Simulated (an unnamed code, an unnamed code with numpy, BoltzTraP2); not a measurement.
## SrC2: |S| of electrons against n = N_ionised, fitted and tested on a withheld row

System: SrC2, 1 Sr and 2 C in the cell, space group I4/mmm. Cell as run: a = 4.462, b = 4.462, c = 4.462 Å, angles 125.1, 125.1, 81.4°, 3 atoms. From the study “What limits the mobility in SrC2”.

Method: DFT PBEsol, scalar-relativistic, plane waves, PAW (unnamed code). Settings shared by all rows: cutoff 420 eV. The relaxation-time mobilities include in-scattering, computed again from the inputs after a first pass without it. The continuum model cannot tell whether a carrier traps itself on a few atoms, as holes do in many halides and oxides. Two models stand side by side: the polaron model dresses the carrier and counts polar modes alone, while the relaxation-time model keeps the bare mass and adds acoustic and impurity scattering, so their mobilities need not agree. Hellwarth's formula also reads low where kT is well under the phonon energy, by about 3kT/2ħω. These are closed-form models on parabolic, isotropic bands, good for trends.

Parabolic valleys; elastic rates added, polar scattering with in-scattering (Rode's ladder).

The table, with one value held back:

```csv
n = N_ionised (cm⁻³),|S| of electrons (μV/K)
1.000e15,1030
1.000e16,832
1.000e17,635
1.000e18,?
1.000e19,258
1.000e20,108
```

What |S| of electrons should the row at n = N_ionised = 1.000e18 cm⁻³ hold? Fit a suitable law to the other rows.

**Law.** For a non-degenerate semiconductor the Seebeck coefficient moves by (k/e) ln 10 = 198 μV/K for each decade of carriers, a straight line in log10 n. Only rows with |S| over 200 μV/K (a picked bound, near the onset of degeneracy) and past any maximum of |S| are used. In symbols, S = c0 + c1 log10 n, with |S| of electrons in μV/K.

**Fit.** Least squares on 4 rows: the means are 16.75 for log10 n and 688.75 for the value; the sums about the means are Sxx = 8.75 and Sxy = -1687.25. So c1 = Sxy/Sxx = -192.83 and c0 = 688.75 − c1 × 16.75 = 3918.63.

```csv
n = N_ionised (cm⁻³),log10 n,computed,fit,computed − fit
1.000e15,15,1030,1026.2,3.8
1.000e16,16,832,833.3,-1.3
1.000e17,17,635,640.5,-5.5
1.000e19,19,258,254.9,3.1
```

The slope is -193 μV/K a decade, 97 % of the non-degenerate 198.

**Prediction.** At n = N_ionised = 1.000e18 cm⁻³, log10 n = 18, so the law predicts 447.7 μV/K. The computed value is 443 μV/K, 4.7 below the prediction (1.0 % of it). The row lies between fitted rows, so this is an interpolation. The miss is about equal to the rms residual of the fit, 3.8.

Measured cost of this study's runs, whether or not they are used above (PBEsol, SrC2, 3 atoms), all on 2 threads of AMD EPYC 7R43 (Zen 3), shared host:

| program | run | k-mesh | cutoff | dense mesh | runs | wall time |
| --- | --- | --- | --- | --- | --- | --- |
| unnamed code | SCF | 6×6×6 | 420 eV | – | 1 | 0.71 s |
| unnamed code | relaxation of atoms | 10×10×10 | 420 eV | – | 1 | 9 s |
| unnamed code | SCF, dense-mesh levels and bands, from a saved state | 10×10×10 | 420 eV | 16×16×16 | 1 | 6.1 s |
| unnamed code | SCF and states at listed k-points, from a saved state | 10×10×10 | 420 eV | – | 3 | 2.2 to 4 s each |
| BoltzTraP2 | BoltzTraP2 interpolation and integration | – | – | 16×16×16 | 1 | 5.3 s |
| unnamed code | relaxation of atoms and states at listed k-points | 8×8×8 | 420 eV | – | 6 | 3.9 to 5.2 s each |
| unnamed code | SCF | 8×8×8 | 420 eV | – | 1 | 1.3 s |
| unnamed code | DFPT phonons | 10×10×10 | 420 eV | – | 1 | 77 s |

[Launcher and loader lines and one remark on files are left out of these logs.]

[Logs are printed without paths, hosts, clocks, repeated set-up lines and the standing remarks that a program may print on its own settings, such as how far it seeks lower states.]

[Hosts, paths, dates, database ids (printed as entryN), source tags and the programs' standing remarks are cut or masked in the printed files.]
